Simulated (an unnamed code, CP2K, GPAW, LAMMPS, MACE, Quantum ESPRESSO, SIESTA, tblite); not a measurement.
**CP2K on aqueous Ca2+ and HSO4-, 2.3 mol of salt per kg of water at 360 K (85 atoms): settings against a plane-wave reference**

Wanted: CP2K inputs and outputs for aqueous Ca2+ and HSO4-, 2.3 mol of salt per kg of water at 360 K (85 atoms), checked against a plane-wave reference.

Program: CP2K 2026.2. Level of theory: the method is named at each step. Results are calculated unless marked as measured.

## 1. The structure

The cell holds 85 atoms: 32 O, 2 S, 50 H and 1 Ca. Cell: a = 9.346 Å, b = 9.346 Å, c = 9.346 Å, α = 90.0°, β = 90.0°, γ = 90.0°. 24 H2O, 1 Ca2+, 2 HSO4- placed at random, at 1.36 g/cm³; overlaps pushed apart, then 10 ps at 420 K with divalent ions of Li, Roberts, Chakravorty and Merz (J. Chem. Theory Comput. 9, 2733 (2013)); MMFF94 bonds, angles, torsions, charges and radii (Halgren, J. Comput. Chem. 17, 490 (1996)) in harmonic and 12-6 forms; SPC/E water (Berendsen, Grigera and Straatsma, J. Phys. Chem. 91, 6269 (1987)). Snapshot after 20 ps at 360 K and fixed volume.

The yardstick, on the same geometry:

| Quantity | Value |
| --- | --- |
| method | Kohn-Sham DFT, PBE, PAW, plane waves (unnamed code); cutoff 420 eV, Γ point, fermi-dirac smearing of 0.05 eV; PAW set soft_2 |
| r.m.s. force component | 0.6325 eV/Å |
| longest force | 2.187 eV/Å |
| pressure | -0.8208 GPa |
| gap (highest filled to lowest empty level) | 4.112 eV |
| SCF cycles | 9 |
| time | 6.2 s on 4 threads of Arm Neoverse V1, shared host |
| CPU time | 23 s |

## 2. PBE, DZVP-UZH, 600/50 Ry, diagonalisation

Method: Kohn-Sham DFT, PBE, GTH-PBE pseudopotentials, Gaussian and plane waves, DZVP-MOLOPT (UZH set), diagonalisation.

The input, input.inp:

```
&GLOBAL
  PROJECT cell
  RUN_TYPE ENERGY_FORCE
  PRINT_LEVEL LOW
&END GLOBAL
&FORCE_EVAL
  METHOD QS
  STRESS_TENSOR ANALYTICAL
  &DFT
    BASIS_SET_FILE_NAME BASIS_MOLOPT_UZH
    POTENTIAL_FILE_NAME POTENTIAL_UZH
    &MGRID
      CUTOFF 600
      REL_CUTOFF 50
      NGRIDS 5
    &END MGRID
    &QS
      EPS_DEFAULT 1.0E-12
    &END QS
    &SCF
      SCF_GUESS ATOMIC
      EPS_SCF 5.0E-06
      MAX_SCF 200
      ADDED_MOS 14
      &DIAGONALIZATION
        ALGORITHM STANDARD
      &END DIAGONALIZATION
      &SMEAR ON
        METHOD FERMI_DIRAC
        ELECTRONIC_TEMPERATURE [K] 580
      &END SMEAR
      &MIXING
        METHOD BROYDEN_MIXING
        ALPHA 0.3
        NBROYDEN 12
      &END MIXING
      &PRINT
        &RESTART OFF
        &END RESTART
      &END PRINT
    &END SCF
    &XC
      &XC_FUNCTIONAL PBE
      &END XC_FUNCTIONAL
    &END XC
    &PRINT
      &MULLIKEN ON
      &END MULLIKEN
      &HIRSHFELD ON
        SHAPE_FUNCTION DENSITY
      &END HIRSHFELD
      &MO ON
        EIGENVALUES T
        OCCUPATION_NUMBERS T
        MO_INDEX_RANGE 121 144
        &EACH
          QS_SCF 0
        &END EACH
        ADD_LAST NUMERIC
      &END MO
    &END PRINT
  &END DFT
  &SUBSYS
    &CELL
      A 9.34568 0.00000 0.00000
      B 0.00000 9.34568 0.00000
      C 0.00000 0.00000 9.34568
    &END CELL
    &COORD
      O 2.64053 6.55637 8.90157
      S 2.44474 5.56143 0.81765
      O 0.97653 5.44937 0.94569
      O 3.09716 6.18422 1.99269
      O 3.09501 4.34387 0.34878
      H 2.26278 7.45626 9.20821
      O 5.84413 0.56981 8.56831
      S 7.34113 0.01692 8.72251
      O 8.02373 0.41504 7.51439
      O 7.14197 7.88504 8.78447
      O 7.77028 0.71186 0.55700
      H 5.76498 1.52335 8.83419
      O 2.43436 8.53307 4.82303
      H 2.85314 9.03082 5.58255
      H 3.10127 8.42803 4.08528
      O 6.48758 4.52854 5.69853
      H 7.09216 3.73248 5.67264
      H 5.70956 4.33686 6.29684
      O 5.73666 7.42318 6.40768
      H 4.83835 7.86243 6.41665
      H 6.07095 7.32888 7.34542
      O 3.71902 0.25560 6.88814
      H 3.02445 0.84027 7.30729
      H 4.61368 0.46551 7.28253
      O 3.16968 4.56209 3.91612
      H 3.24463 5.12031 3.08978
      H 2.78613 5.11340 4.65705
      O 6.13778 4.87471 2.81520
      H 6.68160 4.71751 1.99091
      H 5.63498 4.04182 3.04669
      O 6.68356 2.32334 3.01230
      H 6.92655 2.31735 3.98229
      H 7.46299 2.00708 2.47147
      O 7.70430 7.58122 2.29193
      H 7.97570 8.51214 2.04745
      H 7.47991 7.07066 1.46185
      O 8.22158 2.35735 5.66694
      H 8.31607 1.71961 6.43132
      H 9.11671 2.74202 5.44124
      O 2.55595 8.97568 0.79999
      H 1.82091 0.18093 1.19531
      H 3.27183 8.83503 1.48391
      O 7.62869 8.93129 4.76218
      H 8.27392 0.06720 4.16911
      H 7.81766 9.16157 5.71675
      O 2.34446 5.83180 6.27777
      H 2.67791 6.06581 7.19103
      H 2.29820 6.65898 5.71778
      O 0.86074 1.92428 0.88840
      H 9.29362 1.89848 0.48084
      H 1.19550 2.86651 0.89690
      O 0.06617 0.98335 3.27379
      H 0.42224 1.14270 2.35306
      H 0.61055 1.49886 3.93556
      O 4.25789 3.96603 7.03720
      H 3.88677 4.10107 7.95598
[... 25 atom lines left out ...]
      O 1.31634 1.55428 7.33729
      H 1.36054 2.04278 8.20878
      H 0.62139 0.83737 7.39197
      Ca 7.10786 6.55385 4.46303
    &END COORD
    &KIND O
      BASIS_SET DZVP-MOLOPT-PBE-GTH-q6
      POTENTIAL GTH-PBE-q6
    &END KIND
    &KIND S
      BASIS_SET DZVP-MOLOPT-PBE-GTH-q6
      POTENTIAL GTH-PBE-q6
    &END KIND
    &KIND H
      BASIS_SET DZVP-MOLOPT-PBE-GTH-q1
      POTENTIAL GTH-PBE-q1
    &END KIND
    &KIND Ca
      BASIS_SET DZVP-MOLOPT-PBE-GTH-q10
      POTENTIAL GTH-PBE-q10
    &END KIND
  &END SUBSYS
  &PRINT
    &FORCES ON
    &END FORCES
    &STRESS_TENSOR ON
    &END STRESS_TENSOR
  &END PRINT
&END FORCE_EVAL
```

Command:

```console
$ OMP_NUM_THREADS=1 mpirun -np 4 cp2k.psmp -i input.inp > output.txt
```

Numbers of over 12 decimals in the logs are rounded to 6 here.

The log of the run:

```text
CP2K| version string:                                       CP2K version 2026.2
 CP2K| Input file name                                                 input.inp
 GLOBAL| Basis set file name                                    BASIS_MOLOPT_UZH
 GLOBAL| Potential file name                                       POTENTIAL_UZH
 GLOBAL| Run type                                                   ENERGY_FORCE
 GLOBAL| Total number of message passing processes                             4
 GLOBAL| Number of threads for this process                                    1
 TOTAL NUMBERS AND MAXIMUM NUMBERS
  Total number of            - Atomic kinds:                                   4
                             - Atoms:                                         85
                             - Shell sets:                                    85
                             - Shells:                                       326
                             - Primitive Cartesian functions:                424
                             - Cartesian basis functions:                    741
                             - Spherical basis functions:                    706
  Maximum angular momentum of- Orbital basis functions:                        2
                             - Local part of the GTH pseudopotential:          2
                             - Non-local part of the GTH pseudopotential:      3
 SCF PARAMETERS         Density guess:                                    ATOMIC
                        max_scf:                                             200
                        eps_scf:                                        5.00E-06
                        added MOs                                        14    0
                        Mixing method:                            BROYDEN_MIXING
                                                charge density mixing in g-space
                        Smear method:                                FERMI_DIRAC
                        Electronic temperature [K]:                        580.0
                        Electronic temperature [a.u.]:                  1.84E-03
                        Accuracy threshold:                             1.00E-10
 Extrapolation method: initial_guess
 Number of electrons:                                                        264
 Number of occupied orbitals:                                                132
 Number of molecular orbitals:                                               146
 Number of orbital functions:                                                706
 Number of independent orbital functions:                                    706
 SCF WAVEFUNCTION OPTIMIZATION
  Step     Update method      Convergence         Total energy    Change
     1 NoMix/Diag. 0.30E+00    1.00239236      -598.4225660925 -5.98E+02
     2 Broy./Diag. 0.30E+00    0.43732146      -552.3581616696  4.61E+01
     3 Broy./Diag. 0.30E+00    0.15144184      -589.7664136186 -3.74E+01
     4 Broy./Diag. 0.30E+00    0.04272276      -599.8172965142 -1.01E+01
[...]
15 Broy./Diag. 0.30E+00    0.00000595      -600.2054782770  6.43E-05
    16 Broy./Diag. 0.30E+00    0.00000270      -600.2055360168 -5.77E-05
  *** SCF run converged in    16 steps ***
  Electronic density on regular grids:       -264.0000000000        0.0000000000
  Core density on regular grids:              263.9999999999       -0.0000000001
  Total charge density on r-space grids:       -0.0000000001
  Total charge density g-space grids:          -0.0000000001
  Overlap energy of the core charge distribution:               1.45258e-06
  Self energy of the core charge distribution:              -1525.413319
  Core Hamiltonian energy:                                    436.117027
  Hartree energy:                                             629.660017
  Exchange-correlation energy:                               -140.569262
  Electronic entropic energy:                                  -0.000000
  Fermi energy:                                                 0.049770
  Total energy:                                              -600.205536
  Total energy (extrapolated to T->0):                       -600.205536
 MO| EIGENVALUES AND OCCUPATION NUMBERS
 MO|
 MO|  Index      Eigenvalue [a.u.]        Eigenvalue [eV]             Occupation
 MO|    121              -0.082286              -2.239126               2.000000
 MO|    122              -0.078423              -2.134004               2.000000
 MO|    123              -0.076693              -2.086935               2.000000
[...]
MO|    143               0.223770               6.089102               0.000000
 MO|    144               0.226811               6.171844               0.000000
 MO| Sum:                                                             264.000000
 MO| E(Fermi):            0.049770 a.u.          1.354299 eV
 MO| Band gap:            0.155497 a.u.          4.231286 eV
 !-----------------------------------------------------------------------------!
                     Mulliken Population Analysis
 #  Atom  Element  Kind  Atomic population                           Net charge
       1     O        1          6.423780                             -0.423780
       2     S        2          5.367579                              0.632421
       3     O        1          6.454202                             -0.454202
[...]
84     H        3          0.699066                              0.300934
      85     Ca       4          8.506168                              1.493832
 # Total charge                            264.000000                 -0.000000
 !-----------------------------------------------------------------------------!
 !-----------------------------------------------------------------------------!
                           Hirshfeld Charges
  #Atom  Element  Kind  Ref Charge     Population                    Net charge
      1       O      1       6.000          6.161                        -0.161
      2       S      2       6.000          5.503                         0.497
      3       O      1       6.000          6.236                        -0.236
[...]
84       H      3       1.000          0.863                         0.137
     85       Ca     4      10.000          9.591                         0.409
  Total Charge                                                           -0.000
 !-----------------------------------------------------------------------------!
 ENERGY| Total FORCE_EVAL ( QS ) energy [hartree]           -600.205567
 FORCES| Atomic forces [hartree/bohr]
 FORCES|   Atom     x               y               z               |f|
 FORCES|      1  1.96363636E-03  1.39877620E-02  6.86565735E-03   1.57051139E-02
 FORCES|      2 -2.32139464E-02  2.83713055E-02  1.06239157E-03   3.66735185E-02
 FORCES|      3 -6.65632235E-04 -8.96428510E-03  3.96567348E-03   9.82486844E-03
[...]
FORCES|     84  1.07450894E-02  1.60088403E-02  8.96350568E-03   2.12622753E-02
 FORCES|     85 -4.86611428E-03 -1.77707361E-04  5.86185066E-04   4.90451435E-03
 FORCES| Sum     4.85066432E-03 -3.75541764E-04 -4.24797483E-03
 FORCES| Total atomic force                                       6.45873565E-03
 STRESS| Analytical stress tensor [bar]
 STRESS|                        x                   y                   z
 STRESS|      x       -8.48351716558E+02   8.34477805329E+02  -1.29813312500E+03
 STRESS|      y        8.34477805329E+02   1.25834102418E+04  -2.78402612439E+03
 STRESS|      z       -1.29813312500E+03  -2.78402612439E+03   2.30574659025E+03
 STRESS| 1/3 Trace                                             4.68026837183E+03
```

Banners, paths, timers and routine set-up lines are dropped from the logs unmarked, and long logs keep their key lines alone; longer cuts are marked.

Numbers from this run, and their distance from the reference:

* r.m.s. force component: 0.5877 eV/Å
* r.m.s. difference of force components: 151 meV/Å
* longest difference of force vectors: 726.2 meV/Å
* force difference over r.m.s. force: 23.88 %
* slope of forces against the reference's: 0.9031
* correlation of force components: 0.972
* gap (highest filled to lowest empty level): 4.231 eV
* gap difference: 0.1192 eV
* pressure: 0.468 GPa
* pressure difference: 1.289 GPa

Length of the force difference by element (eV/Å):

| element | atoms | mean | most |
| --- | --- | --- | --- |
| Ca | 1 | 0.049 | 0.049 |
| H | 50 | 0.19 | 0.24 |
| O | 32 | 0.31 | 0.73 |
| S | 2 | 0.12 | 0.14 |

Levels nearest the highest filled one (eV from it): -0.96, -0.85, -0.80, -0.80, -0.76, -0.58, -0.44, -0.36, -0.30, -0.22, -0.08, 0.00, 4.23, 6.00, 6.21, 6.35, 6.46, 6.53, 6.60, 6.62, 6.90, 7.20, 7.37, 7.46.

Local excerpt of 9 atoms (numbers count through the whole input) about Ca85, the only Ca atom; x, y, z are measured from there.

```csv
atom,x,y,z,distance (Å),bonds,Hirshfeld charge (e),Fx,Fy,Fz (eV/Å)
Ca85,0.00,0.00,0.00,0.00,8,0.41,-0.25,-0.01,0.03
O43,0.52,2.38,0.30,2.45,3,-0.26,-0.16,-0.10,0.45
O16,-0.62,-2.03,1.24,2.45,3,-0.28,0.28,0.03,-0.12
O70,-2.01,0.91,-1.08,2.45,3,-0.26,-0.65,-0.50,0.48
O34,0.60,1.03,-2.17,2.47,3,-0.24,0.54,0.12,-0.65
O67,1.93,-1.23,-0.98,2.49,3,-0.24,0.32,-0.65,0.35
O19,-1.37,0.87,1.94,2.53,3,-0.24,-0.44,-0.04,0.46
O28,-0.97,-1.68,-1.65,2.54,3,-0.24,-0.38,-0.06,-0.47
O76,1.75,0.16,1.97,2.65,3,-0.24,0.02,0.13,0.60
```

Forces lie 24 % from the reference's.

## 3. PBE, DZVP-MOLOPT-SR, 600/50 Ry, TRS4 filter 1e-07, SCF 1e-07

Method: Kohn-Sham DFT, PBE, GTH-PBE pseudopotentials, Gaussian and plane waves, DZVP-MOLOPT-SR-GTH, linear-scaling purification of the density matrix.

The input, input.inp:

```
&GLOBAL
  PROJECT cell
  RUN_TYPE ENERGY_FORCE
  PRINT_LEVEL LOW
&END GLOBAL
&FORCE_EVAL
  METHOD QS
  STRESS_TENSOR ANALYTICAL
  &DFT
    BASIS_SET_FILE_NAME BASIS_MOLOPT
    POTENTIAL_FILE_NAME GTH_POTENTIALS
    &MGRID
      CUTOFF 600
      REL_CUTOFF 50
      NGRIDS 5
    &END MGRID
    &QS
      EPS_DEFAULT 1.0E-10
      LS_SCF T
    &END QS
    &LS_SCF
      PURIFICATION_METHOD TRS4
      EPS_FILTER 1.0E-07
      EPS_SCF 1.0E-07
      MAX_SCF 60
      S_PRECONDITIONER ATOMIC
      MIXING_FRACTION 0.45
      REPORT_ALL_SPARSITIES F
    &END LS_SCF
    &XC
      &XC_FUNCTIONAL PBE
      &END XC_FUNCTIONAL
    &END XC
    &PRINT
      &MULLIKEN ON
      &END MULLIKEN
    &END PRINT
  &END DFT
  &SUBSYS
    &CELL
      A 9.34568 0.00000 0.00000
      B 0.00000 9.34568 0.00000
      C 0.00000 0.00000 9.34568
    &END CELL
    &TOPOLOGY
      COORD_FILE_NAME structure.xyz
      COORD_FILE_FORMAT XYZ
    &END TOPOLOGY
    &KIND O
      BASIS_SET DZVP-MOLOPT-SR-GTH-q6
      POTENTIAL GTH-PBE-q6
    &END KIND
    &KIND S
      BASIS_SET DZVP-MOLOPT-SR-GTH-q6
      POTENTIAL GTH-PBE-q6
    &END KIND
    &KIND H
      BASIS_SET DZVP-MOLOPT-SR-GTH-q1
      POTENTIAL GTH-PBE-q1
    &END KIND
    &KIND Ca
      BASIS_SET DZVP-MOLOPT-SR-GTH-q10
      POTENTIAL GTH-PBE-q10
    &END KIND
  &END SUBSYS
  &PRINT
    &FORCES ON
    &END FORCES
    &STRESS_TENSOR ON
    &END STRESS_TENSOR
  &END PRINT
&END FORCE_EVAL
```

The input, structure.xyz:

```xyz
85

O 2.64053 6.55637 8.90157
S 2.44474 5.56143 0.81765
O 0.97653 5.44937 0.94569
O 3.09716 6.18422 1.99269
O 3.09501 4.34387 0.34878
H 2.26278 7.45626 9.20821
O 5.84413 0.56981 8.56831
S 7.34113 0.01692 8.72251
O 8.02373 0.41504 7.51439
O 7.14197 7.88504 8.78447
O 7.77028 0.71186 0.55700
H 5.76498 1.52335 8.83419
O 2.43436 8.53307 4.82303
H 2.85314 9.03082 5.58255
H 3.10127 8.42803 4.08528
O 6.48758 4.52854 5.69853
H 7.09216 3.73248 5.67264
H 5.70956 4.33686 6.29684
O 5.73666 7.42318 6.40768
H 4.83835 7.86243 6.41665
[... 61 atom lines left out ...]
O 1.31634 1.55428 7.33729
H 1.36054 2.04278 8.20878
H 0.62139 0.83737 7.39197
Ca 7.10786 6.55385 4.46303
```

Command:

```console
$ OMP_NUM_THREADS=2 cp2k.psmp -i input.inp > output.txt
```

The log of the run:

```text
CP2K| version string:                                       CP2K version 2026.2
 CP2K| Input file name                                                 input.inp
 GLOBAL| Basis set file name                                        BASIS_MOLOPT
 GLOBAL| Potential file name                                      GTH_POTENTIALS
[... lines left out ...]
 Re-scaling the density matrix to get the right number of electrons
[... lines left out ...]
 SCF run converged in     9 steps.
[... lines left out ...]
 ENERGY| Total FORCE_EVAL ( QS ) energy [hartree]           -600.295523
[... lines left out ...]
 FORCES|      1  4.02961984E-04  1.52965875E-02  8.91038742E-03   1.77071447E-02
 FORCES|      2 -2.16514306E-02  2.65638715E-02  4.26261790E-04   3.42725169E-02
 FORCES|      3  1.66883756E-03 -8.94383334E-03  4.12255847E-03   9.98862663E-03
[...]
FORCES|     84  1.21281590E-02  1.83750756E-02  8.54602344E-03   2.36171582E-02
 FORCES|     85 -5.30882934E-03 -2.05651271E-04  4.98348864E-04   5.33613277E-03
 FORCES| Sum     4.78199809E-03 -5.30383922E-04 -4.10513474E-03
 FORCES| Total atomic force                                       6.32462995E-03
 STRESS| Analytical stress tensor [bar]
 STRESS|                        x                   y                   z
 STRESS|      x       -8.63155129811E+03   5.16070440040E+02  -1.30875268575E+03
 STRESS|      y        5.16070440040E+02   5.05132401419E+03  -3.13396728092E+03
 STRESS|      z       -1.30875268575E+03  -3.13396728092E+03  -6.76619859157E+03
 STRESS| 1/3 Trace                                            -3.44880862516E+03
```

Against the reference:

```yaml
r_m_s_force_component: 0.6322 eV/Å
r_m_s_difference_of_force_components: 87.96 meV/Å
longest_difference_of_force_vectors: 592.3 meV/Å
force_difference_over_r_m_s_force: 13.91 %
slope_of_forces_against_the_reference_s: 0.9898
correlation_of_force_components: 0.9903
pressure: -0.3449 GPa
pressure_difference: 0.4759 GPa
energy_less_the_same_level_run_s: 0.0058 meV/atom
r_m_s_force_difference_from_the_same_level_run: 15.48 meV/Å
```

Against the first run (24 %), the force difference from the reference is 14 % (9 SCF steps against 16).

[end of part 1 of 3]

[Also dropped from logs without a mark: logging warnings of Python, and SIESTA's first energy breakdown and zero terms.]

[Logs are printed without paths, hosts, clocks, repeated set-up lines and the standing remarks that a program may print on its own settings, such as how far it seeks lower states.]

[Hosts, paths, dates, database ids (printed as entryN), source tags and the programs' standing remarks are cut or masked in the printed files.]

[The MMFF94 radii named for the starting cell were scaled by 0.96; in molecules described by MMFF94, hydrogen bound to N, O or S took a small fixed 12-6 site in their place.]

[This study's Quantum ESPRESSO runs used version 7.5.]
